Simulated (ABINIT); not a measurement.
# Beyond one shot: LiF (P6_3mc), part 3 of 3

Aim: iterate the self-energy on LiF (P6_3mc) and follow the gap from cycle to cycle.

ABINIT 10.8.3; LDA and many-body steps on it, plane waves. Known limits of the many-body steps: not at the basis limit; coarse k mesh.

So far. Step 10 (evGW, cycle 1): Against G0W0 in ABINIT (3×3×2 mesh, 35 bands, screening to 106.1 eV, Godby-Needs plasmon pole), the gap moves by +1.746 eV. Step 13 (evGW, cycle 2): Against the cycle before, the gap moves by +0.149 eV.

## Step 15: Screening, 3×3×2 mesh, 35 bands, screening to 106.1 eV

This step: RPA screening on LDA from quasiparticle energies, plane waves, norm-conserving pseudopotentials.

Input file run.abi:

```
acell 3*1.0 Angstrom
rprim 
  3.060939817494 -0.000000000024 0.000000000000
  -1.530469908727 2.650851641417 0.000000000000
  0.000000000000 0.000000000000 4.807324570000
ntypat 2
znucl 3 9
natom 4
typat 1 1 2 2
xred 
  0.333333333333 0.666666666667 0.381154260000
  0.666666666667 0.333333333333 0.881154260000
  0.333333333333 0.666666666667 0.993843740000
  0.666666666667 0.333333333333 0.493843740000
pp_dirpath "pseudos"
pseudos "Li.upf, F.upf"
ecut 36
ngkpt 3 3 2
nshiftk 1
shiftk 0 0 0
kptopt 1
chksymbreak 0
istwfk *1
occopt 1
irdwfk 1
optdriver 3
nband 35
ecuteps 3.9
inclvkb 2
awtr 1
symchi 1
irdqps 1
gwcalctyp 10
nqptdm 5
qptdm 
  0.3333333333 0.0000000000 0.0000000000
  0.3333333333 0.3333333333 0.0000000000
  0.0000000000 0.0000000000 0.5000000000
  0.3333333333 0.0000000000 0.5000000000
  0.3333333333 0.3333333333 0.5000000000
indata_prefix "in"
outdata_prefix "out"
tmpdata_prefix "tmp"
```

Input file mrgscr.stdin:

```
2
merged
q0_SCR
out_SCR
1
```

Launch:

```
> OMP_NUM_THREADS=1 mpirun -n 4 abinit run.abi > log; mrgscr < mrgscr.stdin
```

Numbers of over 12 decimals in the logs are rounded to 6 here.

The log of the run:

```text
.Version 10.8.3 of ABINIT. v10.8.2 released Aug 2026.

 Symmetries : space group P6_3 m c (#186); Bravais hP (primitive hexag.)
[... echo of the input left out ...]
== DATASET  1 ==================================================================
-   mpi_nproc: 4, omp_nthreads: 1 (-1 if OMP is not activated)

--- !DatasetInfo
iteration_state: {dtset: 1, }
dimensions: {natom: 4, nkpt: 6, mband: 35, nsppol: 1, nspinor: 1, nspden: 1, mpw: 2730, }
cutoff_energies: {ecut:  36.0, pawecutdg:  -1.0, }
[...]
q-point number  1        q = ( 0.333333, 0.000000, 0.000000) [r.l.u.]
--------------------------------------------------------------------------------
[... chi0 elements left out ...]
  Average fulfillment of the sum rule on Im[epsilon] for q-point    2 :     52.22  [%]

--------------------------------------------------------------------------------
  q-point number  2        q = ( 0.333333, 0.333333, 0.000000) [r.l.u.]
--------------------------------------------------------------------------------
[... chi0 elements left out ...]
  Average fulfillment of the sum rule on Im[epsilon] for q-point    3 :     46.37  [%]

 [... 3 further q-points ...]
```

Wall time 2.7 s (4 MPI ranks of Arm Neoverse V1, shared host); peak memory 0.09 GiB.

This step gave:

* plasma frequency: 26.59 eV
* plane waves in the screening matrix: 99

This screening reads the quasiparticle levels of the cycle before.

## Step 16: evGW, cycle 3

This step: evGW on LDA, plane waves, norm-conserving pseudopotentials.

Changes to run.abi since step 15:

```diff
@@ -25,12 +25,10 @@
 irdwfk 1
-optdriver 3
+optdriver 4
 nband 35
-ecuteps 3.9
-inclvkb 2
-awtr 1
-symchi 1
-irdqps 1
 gwcalctyp 10
-nqptdm 5
-qptdm 
+ecutsigx 36
+symsigma 1
+nkptgw 6
+kptgw 
+  0.0000000000 0.0000000000 0.0000000000
   0.3333333333 0.0000000000 0.0000000000
@@ -40,2 +38,13 @@
   0.3333333333 0.3333333333 0.5000000000
+bdgw 
+  1 24
+  1 24
+  1 24
+  1 24
+  1 24
+  1 24
+ecuteps 3.9
+irdscr 1
+ppmodel 1
+irdqps 1
 indata_prefix "in"
```

Launch:

```
> OMP_NUM_THREADS=1 mpirun -n 4 abinit run.abi > log
```

The log of the run:

```text
.Version 10.8.3 of ABINIT. v10.8.2 released Aug 2026.

 Symmetries : space group P6_3 m c (#186); Bravais hP (primitive hexag.)
[... echo of the input left out ...]
== DATASET  1 ==================================================================
-   mpi_nproc: 4, omp_nthreads: 1 (-1 if OMP is not activated)

--- !DatasetInfo
iteration_state: {dtset: 1, }
dimensions: {natom: 4, nkpt: 6, mband: 35, nsppol: 1, nspinor: 1, nspden: 1, mpw: 2730, }
cutoff_energies: {ecut:  36.0, pawecutdg:  -1.0, }
[...]
.  kptgw no:  4; Maximum DeltaE = (  -0.040   0.022) for band index:  1
.  kptgw no:  5; Maximum DeltaE = (  -0.021   0.047) for band index:  1
.  kptgw no:  6; Maximum DeltaE = (  -0.030   0.026) for band index:  1

== END DATASET(S) ==============================================================
================================================================================

 -outvars: echo values of variables after computation  --------
           etotal      0.0000000000E+00
            nband          35
             nkpt           6
          spgroup         186
 [... the other variables as echoed above ...]

 Calculation completed.
```

Run time: 11 s. Hardware: 4 MPI ranks; peak memory 0.73 GiB.

This step gave:

```yaml
quasiparticle_gap_on_the_mesh: 14.17 eV
gap_of_the_density_functional_on_the_mesh: 7.629 eV
k_of_the_valence_top: 0, 0, 0
k_of_the_conduction_bottom: 0, 0, 0
least_direct_quasiparticle_gap_on_the_computed_points: 14.17 eV
```

Against the cycle before, the gap moves by +0.018 eV.

## Step 17: Screening, 3×3×2 mesh, 35 bands, screening to 106.1 eV

This step: RPA screening on LDA, plane waves, norm-conserving pseudopotentials.

Input file run.abi:

```
acell 3*1.0 Angstrom
rprim 
  3.060939817494 -0.000000000024 0.000000000000
  -1.530469908727 2.650851641417 0.000000000000
  0.000000000000 0.000000000000 4.807324570000
ntypat 2
znucl 3 9
natom 4
typat 1 1 2 2
xred 
  0.333333333333 0.666666666667 0.381154260000
  0.666666666667 0.333333333333 0.881154260000
  0.333333333333 0.666666666667 0.993843740000
  0.666666666667 0.333333333333 0.493843740000
pp_dirpath "pseudos"
pseudos "Li.upf, F.upf"
ecut 36
ngkpt 3 3 2
nshiftk 1
shiftk 0 0 0
kptopt 1
chksymbreak 0
istwfk *1
occopt 1
irdwfk 1
optdriver 3
nband 35
ecuteps 3.9
inclvkb 2
awtr 1
symchi 1
gwcalctyp 10
mbpt_sciss 6.987 eV
nqptdm 1
qptdm 
  0 0 0
indata_prefix "in"
outdata_prefix "out"
tmpdata_prefix "tmp"
```

The log of the run:

```text
.Version 10.8.3 of ABINIT. v10.8.2 released Aug 2026.

 Symmetries : space group P6_3 m c (#186); Bravais hP (primitive hexag.)
[... echo of the input left out ...]
== DATASET  1 ==================================================================
-   mpi_nproc: 4, omp_nthreads: 1 (-1 if OMP is not activated)

--- !DatasetInfo
iteration_state: {dtset: 1, }
dimensions: {natom: 4, nkpt: 6, mband: 35, nsppol: 1, nspinor: 1, nspden: 1, mpw: 2730, }
cutoff_energies: {ecut:  36.0, pawecutdg:  -1.0, }
[...]
[... chi0 elements left out ...]
 For q-point:  0.000010 0.000020 0.000030
  dielectric constant =   1.5951
  dielectric constant without local fields =   1.6392

  Average fulfillment of the sum rule on Im[epsilon] for q-point    1 :     40.48  [%]
[... wings left out ...]
== END DATASET(S) ==============================================================
================================================================================

 -outvars: echo values of variables after computation  --------
           etotal      0.0000000000E+00
            nband          35
             nkpt           6
          spgroup         186
 [... the other variables as echoed above ...]

 Calculation completed.
```

The job ended after 2.6 s (4 MPI ranks; peak memory 0.1 GiB; 9.8 s of CPU time).

This step gave:

| Item | Value |
| --- | --- |
| ε∞ with local fields, on this mesh, along the program's q direction | 1.595 |
| the same without local fields | 1.639 |
| plasma frequency | 26.59 eV |
| plane waves in the screening matrix | 99 |

This screening uses the functional's bands under a rigid shift, the mean opening of the cycle before.

## Step 18: Screening, 3×3×2 mesh, 35 bands, screening to 106.1 eV

This step: RPA screening on LDA from quasiparticle energies, plane waves, norm-conserving pseudopotentials.

Changes to run.abi since step 17:

```diff
@@ -31,7 +31,11 @@
 symchi 1
+irdqps 1
 gwcalctyp 10
-mbpt_sciss 6.987 eV
-nqptdm 1
+nqptdm 5
 qptdm 
-  0 0 0
+  0.3333333333 0.0000000000 0.0000000000
+  0.3333333333 0.3333333333 0.0000000000
+  0.0000000000 0.0000000000 0.5000000000
+  0.3333333333 0.0000000000 0.5000000000
+  0.3333333333 0.3333333333 0.5000000000
 indata_prefix "in"
```

mrgscr.stdin is that of step 15.

Launch:

```
> OMP_NUM_THREADS=1 mpirun -n 4 abinit run.abi > log; mrgscr < mrgscr.stdin
```

The log of the run:

```text
.Version 10.8.3 of ABINIT. v10.8.2 released Aug 2026.

 Symmetries : space group P6_3 m c (#186); Bravais hP (primitive hexag.)
[... echo of the input left out ...]
== DATASET  1 ==================================================================
-   mpi_nproc: 4, omp_nthreads: 1 (-1 if OMP is not activated)

--- !DatasetInfo
iteration_state: {dtset: 1, }
dimensions: {natom: 4, nkpt: 6, mband: 35, nsppol: 1, nspinor: 1, nspden: 1, mpw: 2730, }
cutoff_energies: {ecut:  36.0, pawecutdg:  -1.0, }
[...]
q-point number  1        q = ( 0.333333, 0.000000, 0.000000) [r.l.u.]
--------------------------------------------------------------------------------
[... chi0 elements left out ...]
  Average fulfillment of the sum rule on Im[epsilon] for q-point    2 :     52.25  [%]

--------------------------------------------------------------------------------
  q-point number  2        q = ( 0.333333, 0.333333, 0.000000) [r.l.u.]
--------------------------------------------------------------------------------
[... chi0 elements left out ...]
  Average fulfillment of the sum rule on Im[epsilon] for q-point    3 :     46.39  [%]

 [... 3 further q-points ...]
```

Elapsed: 2.7 s, on 4 MPI ranks; peak memory 0.09 GiB; 11 s of CPU time.

This step gave:

```yaml
plasma_frequency: 26.59 eV
plane_waves_in_the_screening_matrix: 99
```

This screening reads the quasiparticle levels of the cycle before.

## Step 19: evGW, cycle 4

This step: evGW on LDA, plane waves, norm-conserving pseudopotentials.

Changes to run.abi since step 18:

```diff
@@ -25,12 +25,10 @@
 irdwfk 1
-optdriver 3
+optdriver 4
 nband 35
-ecuteps 3.9
-inclvkb 2
-awtr 1
-symchi 1
-irdqps 1
 gwcalctyp 10
-nqptdm 5
-qptdm 
+ecutsigx 36
+symsigma 1
+nkptgw 6
+kptgw 
+  0.0000000000 0.0000000000 0.0000000000
   0.3333333333 0.0000000000 0.0000000000
@@ -40,2 +38,13 @@
   0.3333333333 0.3333333333 0.5000000000
+bdgw 
+  1 24
+  1 24
+  1 24
+  1 24
+  1 24
+  1 24
+ecuteps 3.9
+irdscr 1
+ppmodel 1
+irdqps 1
 indata_prefix "in"
```

Launch:

```
> OMP_NUM_THREADS=1 mpirun -n 4 abinit run.abi > log
```

The log of the run:

```text
.Version 10.8.3 of ABINIT. v10.8.2 released Aug 2026.

 Symmetries : space group P6_3 m c (#186); Bravais hP (primitive hexag.)
[... echo of the input left out ...]
== DATASET  1 ==================================================================
-   mpi_nproc: 4, omp_nthreads: 1 (-1 if OMP is not activated)

--- !DatasetInfo
iteration_state: {dtset: 1, }
dimensions: {natom: 4, nkpt: 6, mband: 35, nsppol: 1, nspinor: 1, nspden: 1, mpw: 2730, }
cutoff_energies: {ecut:  36.0, pawecutdg:  -1.0, }
[...]
.  kptgw no:  4; Maximum DeltaE = (   0.002   0.023) for band index:  1
.  kptgw no:  5; Maximum DeltaE = (  -0.002   0.048) for band index:  1
.  kptgw no:  6; Maximum DeltaE = (  -0.002   0.026) for band index:  1

== END DATASET(S) ==============================================================
================================================================================

 -outvars: echo values of variables after computation  --------
           etotal      0.0000000000E+00
            nband          35
             nkpt           6
          spgroup         186
 [... the other variables as echoed above ...]

 Calculation completed.
```

It took 11 s on 4 MPI ranks; peak memory 0.73 GiB; 45 s of CPU time.

Numbers from this step:

```yaml
quasiparticle_gap_on_the_mesh: 14.17 eV
gap_of_the_density_functional_on_the_mesh: 7.629 eV
k_of_the_valence_top: 0, 0, 0
k_of_the_conduction_bottom: 0, 0, 0
least_direct_quasiparticle_gap_on_the_computed_points: 14.17 eV
```

Against the cycle before, the gap moves by +0.003 eV.

## Step 20: Side by side

Times are wall times on 4 MPI ranks of Arm Neoverse V1, shared host, good to a factor of about two. A run's time includes the screening step that it read.

```
           run   mesh  bands  screening cutoff (eV)  DFT gap (eV)  gap on the mesh (eV)  direct (eV)  ε∞ used   time
          G0W0  3×3×2     35                  106.1         7.629                12.258       12.258     1.85  5.5 s
evGW0, cycle 1  3×3×2     35                  106.1         7.629                13.003       13.003     1.85   15 s
evGW0, cycle 2  3×3×2     35                  106.1         7.629                12.940       12.940     1.85   15 s
evGW0, cycle 3  3×3×2     35                  106.1         7.629                12.934       12.934     1.85   15 s
 evGW, cycle 1  3×3×2     35                  106.1         7.629                14.004       14.004     1.63   17 s
 evGW, cycle 2  3×3×2     35                  106.1         7.629                14.153       14.153     1.60   17 s
 evGW, cycle 3  3×3×2     35                  106.1         7.629                14.171       14.171     1.60   17 s
 evGW, cycle 4  3×3×2     35                  106.1         7.629                14.174       14.174     1.60   17 s
```

## Step 21: Outcome

```json
{
  "G0W0": "12.258 eV",
  "evGW0, cycle 1": "13.003 eV",
  "evGW0, cycle 2": "12.940 eV",
  "evGW0, cycle 3": "12.934 eV",
  "evGW, cycle 1": "14.004 eV",
  "evGW, cycle 2": "14.153 eV",
  "evGW, cycle 3": "14.171 eV",
  "evGW, cycle 4": "14.174 eV",
  "known limits": "not at the basis limit; coarse k mesh"
}
```

Only the bands that the input lists are updated; the others, empty or deep, keep the functional's energies or take a rigid shift. The evGW loop starts from the last levels of evGW0, so its cycles and time come on top of those. evGW0 ends at 12.93 eV, +0.68 eV from G0W0, after 3 cycles that took 34 s beside the first screening; the last moved the gap by 0.006 eV. evGW ends at 14.17 eV, +1.92 eV from G0W0, after 4 cycles that took 67 s beside the first screening; the last moved the gap by 0.003 eV. The first cycle of evGW0 takes the full correction, without the factor Z, so it overshoots the one-shot value. Bands and cutoff are finite, so the gap is not at the basis limit. The miss can reach some tenths of an eV and take either sign; the mesh is an error of its own. The 3×3×2 mesh is coarse for this cell, which bears on the long-range parts of exchange and screening. In the updated screening the q = 0 part is built from Kohn-Sham bands under a rigid shift, the other q from the quasiparticle levels.

[Paths, hosts, dates, memory and timing lines, banners, echoed tables and standing remarks are left out of the program output.]

[Logs are printed without paths, hosts, clocks, repeated set-up lines and the standing remarks that a program may print on its own settings, such as how far it seeks lower states.]

[Runs of the session that timed out or met a known fault of the program may be left out.]

[Hosts, paths, dates, database ids (printed as entryN), source tags and the programs' standing remarks are cut or masked in the printed files.]

[G0W0 gaps are taken among the corrected bands and points alone; a level outside them can change the order at an edge.]

[Where the unnamed code stands beside ABINIT at settings called matched, ABINIT's density can come from a denser mesh and the files from another edition; pairs whose starting gaps differed by over 0.03 eV were left out, so agreement reads better than it is.]
